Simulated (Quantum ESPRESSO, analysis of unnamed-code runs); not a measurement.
## Vibrations at H_i in NaF (Fm-3m) from displaced atoms (Quantum ESPRESSO)

Aim: the highest vibrational modes at H_i in NaF (Fm-3m), charge +1, from forces under small displacements. Model: a cell of 54 host atoms with 1 H put in.

Calculated with Quantum ESPRESSO 7.5; Quantum ESPRESSO plane-wave DFT, PBEsol, GBRV 1.5 PBEsol potentials; relaxation and finite-displacement force constants of a defect supercell.

### 1. Set-up

The cell holds 55 atoms: 27 Na, 27 F and 1 H. Its edges and angles: a = 9.853 Å, b = 9.853 Å, c = 9.853 Å, α = 60.0°, β = 60.0°, γ = 60.0°. It derives from NaF. Nearest the centre at fractional (0.573, 0.427, 0.427): H55 at 0.03 Å, F28 at 1.01 Å, Na45 at 1.30 Å, Na47 at 2.52 Å, Na33 at 2.52 Å, Na51 at 2.52 Å, Na29 at 2.53 Å, F26 at 2.66 Å. The cell carries charge +1.

The host's cell was relaxed beforehand at this level; the supercell's shortest repeat is 9.9 Å, and it is sampled at the zone centre.

### 2. Relaxation

Harmonic modes want a structure without forces; the start is slightly displaced and has no symmetry.

File pw.in:

```
&CONTROL
  calculation = 'relax'
  prefix = 'pwscf'
  outdir = './tmp'
  pseudo_dir = './pseudo'
  tprnfor = .true.
  disk_io = 'low'
  nstep = 90
  forc_conv_thr = 0.00047
  etot_conv_thr = 0.0001
/
&SYSTEM
  ibrav = 0
  nat = 55
  ntyp = 3
  ecutwfc = 45
  ecutrho = 360
  nbnd = 224
  occupations = 'smearing'
  smearing = 'fd'
  degauss = 0.00073499
  tot_charge = 1
  nosym = .true.
/
&ELECTRONS
  conv_thr = 6d-08
  electron_maxstep = 100
  mixing_beta = 0.5
/
&IONS
  ion_dynamics = 'bfgs'
/
ATOMIC_SPECIES
Na    22.9898 na_pbesol_v1.5.uspp.F.UPF
F     18.9984 f_pbesol_v1.4.uspp.F.UPF
H      1.0080 h_pbesol_v1.4.uspp.F.UPF
CELL_PARAMETERS angstrom
   0.0000000000    6.9669192907    6.9669192907
   6.9669192907    0.0000000000    6.9669192907
   6.9669192907    6.9669192907    0.0000000000
ATOMIC_POSITIONS crystal
Na     0.0000251663   -0.0006153939    0.0006180424
F      0.1660684193    0.1651298673    0.1662859933
Na     0.0008481494   -0.0019078858    0.3353707102
F      0.1682461352    0.1658555873    0.4994751771
Na    -0.0011466339    0.0010836538    0.6658099731
F      0.1639784625    0.1683696094    0.8331274006
Na    -0.0013241685    0.3306921874   -0.0014522475
F      0.1658473400    0.5014033675    0.1647571405
Na    -0.0030793113    0.3309939805    0.3360101763
F      0.1673163451    0.4995942795    0.4992458975
Na     0.0000795151    0.3311470353    0.6655585334
F      0.1678101432    0.4971178755    0.8344740054
Na     0.0003588148    0.6650513415    0.0015453049
F      0.1669744941    0.8331628301    0.1665966720
Na     0.0028635535    0.6667287034    0.3306337122
F      0.1693858184    0.8308711547    0.4991311267
Na     0.0036646183    0.6646432179    0.6673090092
F      0.1686587538    0.8325828773    0.8315016820
Na     0.3342001172   -0.0010099978    0.0006035438
F      0.5001029287    0.1651090155    0.1696609231
Na     0.3327528998    0.0008544465    0.3329162508
F      0.5004431984    0.1658010521    0.4983095468
Na     0.3321738506   -0.0016901150    0.6702918490
F      0.4994069753    0.1629699478    0.8353191618
Na     0.3350804089    0.3342926512   -0.0019565374
F      0.4985088174    0.5006976270    0.1674533484
Na     0.3347820007    0.3309631145    0.3351648734
F      0.5005764732    0.4991635041    0.5001826623
Na     0.3323339988    0.3343078618    0.6652673790
F      0.5024359377    0.4989701827    0.8334081060
Na     0.3337129722    0.6655552778    0.0010594069
F      0.4994895769    0.8350997973    0.1671654644
Na     0.3332788284    0.6630864141    0.3341342515
F      0.5008945035    0.8305012570    0.4984499481
Na     0.3346778810    0.6635313924    0.6701551518
F      0.5014235426    0.8329712641    0.8323520320
Na     0.6673910959    0.0007879959   -0.0011678038
F      0.8315756359    0.1682538842    0.1661988269
Na     0.6657732312    0.0014528774    0.3319564297
F      0.8355108766    0.1649041115    0.4999153474
Na     0.6658065900    0.0006047060    0.6662542404
F      0.8346565638    0.1661246419    0.8295741464
Na     0.6679897900    0.3282508085    0.0004996519
F      0.8324470975    0.5025634285    0.1657325203
Na     0.6662159968    0.3364734604    0.3304751484
F      0.8314155973    0.5013279856    0.5017760560
Na     0.6669716452    0.3353936473    0.6642621540
F      0.8330086616    0.4986166792    0.8335477905
Na     0.6673184080    0.6687214357   -0.0034027245
F      0.8345533853    0.8321419697    0.1675262749
Na     0.6664594236    0.6656677144    0.3328372126
F      0.8325979140    0.8334230117    0.4999274579
Na     0.6690627612    0.6678318109    0.6625334070
F      0.8332843150    0.8341086260    0.8311128540
H      0.5696062915    0.4299447543    0.4272631477
K_POINTS gamma
```

Command:

```bash
OMP_NUM_THREADS=1 mpirun -n 8 pw.x -in pw.in > pw.out
```

What it wrote:

```text
[shortened: banners, details of potentials and solvers, and blank lines are left out]
     gamma-point specific algorithms are used
     one sub-group per band group will be used
     scalapack distributed-memory algorithm (size of sub-group:  2*  2 procs)
     bravais-lattice index     =            0
     lattice parameter (alat)  =      18.6189  a.u.
     unit-cell volume          =    4564.0347 (a.u.)^3
     number of atoms/cell      =           55
     number of atomic types    =            3
     number of electrons       =       432.00
     number of Kohn-Sham states=          224
     kinetic-energy cutoff     =      45.0000  Ry
     charge density cutoff     =     360.0000  Ry
     scf convergence threshold =      6.0E-08
     mixing beta               =       0.5000
     number of iterations used =            8  plain     mixing
     energy convergence thresh.=      1.0E-04
     force convergence thresh. =      4.7E-04
     Exchange-correlation= SLA  PW   PSX  PSC
                           (   1   4  10   8   0   0   0)
     nstep                     =           90
     crystal axes: (cart. coord. in units of alat)
               a(1) = (   0.000000   0.707107   0.707107 )
               a(2) = (   0.707107   0.000000   0.707107 )
               a(3) = (   0.707107   0.707107   0.000000 )
     PseudoPot. # 1 for Na read from file:
     na_pbesol_v1.5.uspp.F.UPF
     Pseudo is Ultrasoft, Zval =  9.0
[...]
PseudoPot. # 2 for F  read from file:
     f_pbesol_v1.4.uspp.F.UPF
     Pseudo is Ultrasoft, Zval =  7.0
     PseudoPot. # 3 for H  read from file:
     h_pbesol_v1.4.uspp.F.UPF
     Pseudo is Ultrasoft, Zval =  1.0
     atomic species   valence    mass     pseudopotential
     Na                9.00    22.98980     Na( 1.00)
     F                 7.00    18.99840     F ( 1.00)
     H                 1.00     1.00800     H ( 1.00)
     No symmetry found
     site n.     atom                  positions (alat units)
         1        Na     tau(   1) = (   0.0000019   0.0004548  -0.0004174  )
         2        F      tau(   2) = (   0.2343464   0.2350101   0.2341926  )
         3        Na     tau(   3) = (   0.2357938   0.2377426  -0.0007493  )
         4        F      tau(   4) = (   0.4704599   0.4721503   0.2362456  )
[...]
number of k points=     1  Fermi-Dirac smearing, width (Ry)=  0.0007
                       cart. coord. in units 2pi/alat
        k(    1) = (   0.0000000   0.0000000   0.0000000), wk =   2.0000000
     Dense  grid:   263110 G-vectors     FFT dimensions: ( 120, 120, 120)
     Smooth grid:    93111 G-vectors     FFT dimensions: (  80,  80,  80)
     starting charge     432.8264, renormalised to     432.0000
     Self-consistent Calculation
     iteration #  1     ecut=    45.00 Ry     beta= 0.50
     total energy              =   -3884.76987291 Ry
     estimated scf accuracy    <       6.27185053 Ry
     iteration #  2     ecut=    45.00 Ry     beta= 0.50
     total energy              =   -3886.64058966 Ry
     estimated scf accuracy    <       1.41370021 Ry
     iteration #  3     ecut=    45.00 Ry     beta= 0.50
     total energy              =   -3886.84035786 Ry
     estimated scf accuracy    <       0.06857464 Ry
[...]
estimated scf accuracy    <       0.00084724 Ry
     iteration #  7     ecut=    45.00 Ry     beta= 0.50
     total energy              =   -3886.85013266 Ry
     estimated scf accuracy    <       0.00001506 Ry
     iteration #  8     ecut=    45.00 Ry     beta= 0.50
     total energy              =   -3886.85012733 Ry
     estimated scf accuracy    <       0.00001941 Ry
     iteration #  9     ecut=    45.00 Ry     beta= 0.50
     End of self-consistent calculation
          k = 0.0000 0.0000 0.0000 ( 11645 PWs)   bands (ev):
   -49.2341 -46.9363 -46.9224 -46.8523 -46.7954 -46.6817 -46.0124 -45.9509
   -45.9210 -45.9039 -45.8319 -45.8288 -45.8045 -45.7956 -45.7681 -45.7664
   -45.7608 -45.7555 -45.7467 -45.7420 -45.7395 -45.7079 -45.6952 -45.6913
   -45.6905 -45.6773 -45.6553 -25.9820 -21.7552 -21.1546 -21.1515 -19.2297
[...]
the Fermi energy is     2.5294 ev
!    total energy              =   -3886.85013109 Ry
     estimated scf accuracy    <       0.00000004 Ry
     smearing contrib. (-TS)   =       0.00000000 Ry
     internal energy E=F+TS    =   -3886.85013109 Ry
     The total energy is F=E-TS. E is the sum of the following terms:
     one-electron contribution =   -2350.00582039 Ry
     hartree contribution      =    1352.38574909 Ry
     xc contribution           =    -633.28664048 Ry
     ewald contribution        =   -2255.94341930 Ry
     convergence has been achieved in   9 iterations
     Forces acting on atoms (cartesian axes, Ry/au):
     atom    1 type  1   force =    -0.00274040   -0.00013653   -0.00014611
     atom    2 type  2   force =     0.00417069   -0.00116684    0.00037446
     atom    3 type  1   force =    -0.00746030   -0.00206556   -0.00032896
     atom    4 type  2   force =     0.00109954   -0.00193792   -0.00049545
[...]
Total force =     0.360772     Total SCF correction =     0.000690
     BFGS Geometry Optimization
     Energy error            =      1.3E-01 Ry
     Gradient error          =      2.4E-01 Ry/Bohr
     number of scf cycles    =   1
     number of bfgs steps    =   0
     energy             new  =   -3886.8501310860 Ry
     new trust radius        =       0.2412183375 bohr
     new conv_thr            =       0.0000000600 Ry
ATOMIC_POSITIONS (crystal)
Na               0.0001185066       -0.0007198320        0.0005143316
F                0.1658799327        0.1653467965        0.1663858521
Na               0.0010405368       -0.0021252598        0.3350214318
F                0.1681119628        0.1659521274        0.4994621534
[...]
Self-consistent Calculation
[...]
k = 0.0000 0.0000 0.0000 ( 11645 PWs)   bands (ev):
[...]
the Fermi energy is     2.8085 ev
!    total energy              =   -3887.10198524 Ry
[...]
convergence has been achieved in   5 iterations
     Forces acting on atoms (cartesian axes, Ry/au):
[...]
Total force =     0.001564     Total SCF correction =     0.000076
[...]
number of scf cycles    =  63
     number of bfgs steps    =  62
     energy             old  =   -3887.1019778932 Ry
     energy             new  =   -3887.1019852398 Ry
     CASE: energy            _new < energy            _old
     new trust radius        =       0.0049311203 bohr
[...]
ATOMIC_POSITIONS (crystal)
[...]
Self-consistent Calculation
     iteration #  1     ecut=    45.00 Ry     beta= 0.50
     total energy              =   -3887.10198870 Ry
     estimated scf accuracy    <       0.00000379 Ry
     iteration #  2     ecut=    45.00 Ry     beta= 0.50
     total energy              =   -3887.10198909 Ry
     estimated scf accuracy    <       0.00000067 Ry
     iteration #  3     ecut=    45.00 Ry     beta= 0.50
     total energy              =   -3887.10198919 Ry
     estimated scf accuracy    <       0.00000013 Ry
     iteration #  4     ecut=    45.00 Ry     beta= 0.50
     total energy              =   -3887.10198922 Ry
     estimated scf accuracy    <          7.2E-09 Ry
     iteration #  5     ecut=    45.00 Ry     beta= 0.50
     End of self-consistent calculation
          k = 0.0000 0.0000 0.0000 ( 11645 PWs)   bands (ev):
   -46.4030 -46.4008 -46.2563 -46.2547 -46.2529 -46.2513 -46.1451 -46.1278
   -46.1226 -46.1203 -46.1174 -45.9843 -45.9810 -45.9800 -45.9779 -45.9675
   -45.9661 -45.9657 -45.9646 -45.9639 -45.9630 -45.9625 -45.9607 -45.9303
   -45.9264 -45.7157 -45.7108 -21.4892 -20.2869 -18.9953 -18.9847 -18.9365
[...]
the Fermi energy is     2.8090 ev
!    total energy              =   -3887.10198922 Ry
     estimated scf accuracy    <          3.8E-10 Ry
     smearing contrib. (-TS)   =       0.00000000 Ry
     internal energy E=F+TS    =   -3887.10198922 Ry
     The total energy is F=E-TS. E is the sum of the following terms:
     one-electron contribution =   -2361.01767477 Ry
     hartree contribution      =    1358.59742844 Ry
     xc contribution           =    -633.46557205 Ry
     ewald contribution        =   -2251.21617084 Ry
     convergence has been achieved in   5 iterations
     Forces acting on atoms (cartesian axes, Ry/au):
     atom    1 type  1   force =     0.00001442    0.00010021   -0.00008031
     atom    2 type  2   force =     0.00000349   -0.00010391    0.00028499
     atom    3 type  1   force =     0.00003820    0.00006183    0.00018160
     atom    4 type  2   force =     0.00000942    0.00003892   -0.00004770
[...]
Total force =     0.001316     Total SCF correction =     0.000061
     Energy error            =      4.0E-06 Ry
     Gradient error          =      4.4E-04 Ry/Bohr
     bfgs converged in  64 scf cycles and  63 bfgs steps
     (criteria: energy <  1.0E-04 Ry, force <  4.7E-04 Ry/Bohr)
     End of BFGS Geometry Optimization
     Final energy             =   -3887.1019892227 Ry
Begin final coordinates
ATOMIC_POSITIONS (crystal)
Na               0.0015358393       -0.0018594722       -0.0031476906
F                0.1673269148        0.1637733551        0.1691325235
Na               0.0012079303       -0.0019516063        0.3348423111
F                0.1691119547        0.1657075421        0.5035498498
[...]
End final coordinates
   JOB DONE.
```

The job ended after 12 min (8 MPI ranks of Arm Neoverse V1, shared host; peak memory 1.6 GiB).

Step by step (22 of 64):

```
step  energy less that of the first step (eV)
   0                                   0.0000
   3                                  -2.0163
   6                                  -2.3062
   9                                  -2.3378
  12                                  -2.3486
  15                                  -2.3592
  18                                  -2.3825
  21                                  -2.4642
  24                                  -2.6768
  27                                  -3.1336
  30                                  -3.2984
  33                                  -3.3525
  36                                  -3.3865
  39                                  -3.4040
  42                                  -3.4158
  45                                  -3.4198
  48                                  -3.4229
  51                                  -3.4243
  54                                  -3.4253
  57                                  -3.4260
  60                                  -3.4264
  63                                  -3.4267
```

The atoms that moved most (Å):

```
atom      dx      dy      dz  length
 H55  -0.162  -1.116   0.007   1.128
 F26   0.340   0.373   0.007   0.505
 F28  -0.339  -0.326   0.005   0.470
Na45  -0.290   0.328  -0.021   0.438
Na33   0.303  -0.273   0.024   0.408
Na47  -0.015   0.118  -0.019   0.121
 F16   0.108   0.015  -0.005   0.109
 F38  -0.098   0.027  -0.002   0.101
```

From the first step to the last the energy fell by 3.427 eV, and the largest move was 1.13 Å (H55).

### 3. Displaced atoms

Forces at +u and −u give one row of force constants by a central difference; the threshold is tighter, since small differences of forces are read.

5 atoms, the light atom and those nearest to it (F26, F28, Na33, Na45 and H55) are moved by ±0.015 Å along x, y and z, one at a time: 30 runs. The first:

File pw.in:

```
&CONTROL
  calculation = 'scf'
  prefix = 'pwscf'
  outdir = './tmp'
  pseudo_dir = './pseudo'
  tprnfor = .true.
  disk_io = 'low'
/
&SYSTEM
  ibrav = 0
  nat = 55
  ntyp = 3
  ecutwfc = 45
  ecutrho = 360
  nbnd = 224
  occupations = 'smearing'
  smearing = 'fd'
  degauss = 0.00073499
  tot_charge = 1
  nosym = .true.
/
&ELECTRONS
  conv_thr = 1d-09
  electron_maxstep = 100
  mixing_beta = 0.5
  startingpot = 'file'
  startingwfc = 'file'
/
ATOMIC_SPECIES
Na    22.9898 na_pbesol_v1.5.uspp.F.UPF
F     18.9984 f_pbesol_v1.4.uspp.F.UPF
H      1.0080 h_pbesol_v1.4.uspp.F.UPF
CELL_PARAMETERS angstrom
   0.0000000000    6.9669192907    6.9669192907
   6.9669192907    0.0000000000    6.9669192907
   6.9669192907    6.9669192907    0.0000000000
ATOMIC_POSITIONS crystal
Na     0.0015358393   -0.0018594722   -0.0031476906
F      0.1673269148    0.1637733551    0.1691325235
[... 23 atom lines left out ...]
F      0.5003796308    0.4998827745    0.2191716240
[... 1 atom line left out ...]
F      0.5018002495    0.4986025198    0.4521130775
Na     0.3308626174    0.3274859828    0.6684187715
[... 15 atom lines left out ...]
Na     0.7090299059    0.2906460845    0.3347298961
[... 5 atom lines left out ...]
Na     0.6724570305    0.6688849458    0.3270466277
[... 3 atom lines left out ...]
H      0.5016542751    0.4989353869    0.3350544457
K_POINTS gamma
```

What it wrote:

```text
[shortened: banners, details of potentials and solvers, and blank lines are left out]
[banner, memory and clock lines left out]
     gamma-point specific algorithms are used
     one sub-group per band group will be used
     bravais-lattice index     =            0
     lattice parameter (alat)  =      18.6189  a.u.
     unit-cell volume          =    4564.0347 (a.u.)^3
     number of atoms/cell      =           55
     number of atomic types    =            3
     number of electrons       =       432.00
     number of Kohn-Sham states=          224
     kinetic-energy cutoff     =      45.0000  Ry
     charge density cutoff     =     360.0000  Ry
     scf convergence threshold =      1.0E-09
     mixing beta               =       0.5000
     number of iterations used =            8  plain     mixing
     Exchange-correlation= SLA  PW   PSX  PSC
                           (   1   4  10   8   0   0   0)
     crystal axes: (cart. coord. in units of alat)
[...]
The initial density is read from file :
     ./tmp/pwscf.save/charge-density
     Self-consistent Calculation
     iteration #  1     ecut=    45.00 Ry     beta= 0.50
     total energy              =   -3887.09991756 Ry
     estimated scf accuracy    <       0.03494263 Ry
     iteration #  2     ecut=    45.00 Ry     beta= 0.50
[...]
total energy              =   -3887.10189964 Ry
     estimated scf accuracy    <          2.1E-09 Ry
     iteration #  8     ecut=    45.00 Ry     beta= 0.50
[...]
k = 0.0000 0.0000 0.0000 ( 11645 PWs)   bands (ev):
   -46.4084 -46.3871 -46.2655 -46.2586 -46.2515 -46.2481 -46.1450 -46.1288
[...]
the Fermi energy is     2.8075 ev
!    total energy              =   -3887.10189964 Ry
     estimated scf accuracy    <          2.8E-10 Ry
[...]
convergence has been achieved in   8 iterations
     Forces acting on atoms (cartesian axes, Ry/au):
     atom    1 type  1   force =    -0.00003000    0.00012469   -0.00007981
[...]
Total force =     0.008932     Total SCF correction =     0.000034
```

Elapsed: 13 s, on 8 MPI ranks; peak memory 1.1 GiB.

Force on H55 when it is itself moved (eV/Å):

```
move       Fx       Fy       Fz
  −x   0.1349   0.0158  -0.0022
  +x  -0.1575  -0.0150  -0.0023
  −y   0.0040   0.1468  -0.0022
  +y  -0.0268  -0.1460  -0.0023
  −z  -0.0113   0.0005   0.0600
  +z  -0.0113   0.0004  -0.0646
```

The 30 runs took 6.6 min together.

### 4. The modes

The force constants among the moved atoms are symmetrised, corrected on the diagonal by the sum over all atoms, weighted by the masses and diagonalised.

Frequencies (cm⁻¹): 100, 163, 169, 191, 192, 197, 200, 262, 266, 303, 306, 617, 1081, 1546, 1730.

The highest, neighbours within 1.3 cm⁻¹ together:

```
mode (cm⁻¹)  modes   mostly on  share
       1730      1         H55   0.97
       1546      1         H55   0.99
       1081      1         H55   0.96
        617      1   2 F atoms   1.00
        306      1  2 Na atoms   0.68
        303      1  2 Na atoms   1.00
        266      1  2 Na atoms   0.98
        262      1  2 Na atoms   1.00
```

With one mass changed (modes that lie mostly on that atom and can be followed):

```
atom  new mass (u)  mode (cm⁻¹)  with the new mass (cm⁻¹)  old over new
 H55         2.014         1730                      1241         1.394
 H55         2.014         1546                      1102         1.403
 H55         2.014         1081                       781         1.384
```

### 5. What came out

| Property | Result |
| --- | --- |
| atoms displaced | 5 |
| highest modes | 1730, 1546, 1081, 617 cm⁻¹ |
| highest mode lies on | H55, share 0.97 |

What this shows: The highest mode lies at 1730 cm⁻¹, with a share of 0.97 on H55. In the relaxed cell the nearest neighbours of H55 are F28 at 1.15 Å, F26 at 1.15 Å and Na33 at 2.05 Å. A mass of 2.01 u on H55 moves the 1730 cm⁻¹ mode to 1241 cm⁻¹, a ratio of 1.394 against 1.414 for the atom alone on a fixed wall. The host's spectrum isn't part of this session; modes inside it are discrete here only because the other atoms are held. The runs told in this session's steps took 19 min of wall time together, on 8 MPI ranks. Limits: harmonic modes at zero temperature, one cell at the zone centre, and PBEsol's own bond lengths, which move frequencies by a few per cent; hydrogen in a bridge or a short hydrogen bond is strongly anharmonic, and modes on the outer displaced atoms depend on the cut.

[Logs are printed without paths, hosts, clocks, repeated set-up lines and the standing remarks that a program may print on its own settings, such as how far it seeks lower states.]

[Hosts, paths, dates, database ids (printed as entryN), source tags and the programs' standing remarks are cut or masked in the printed files.]
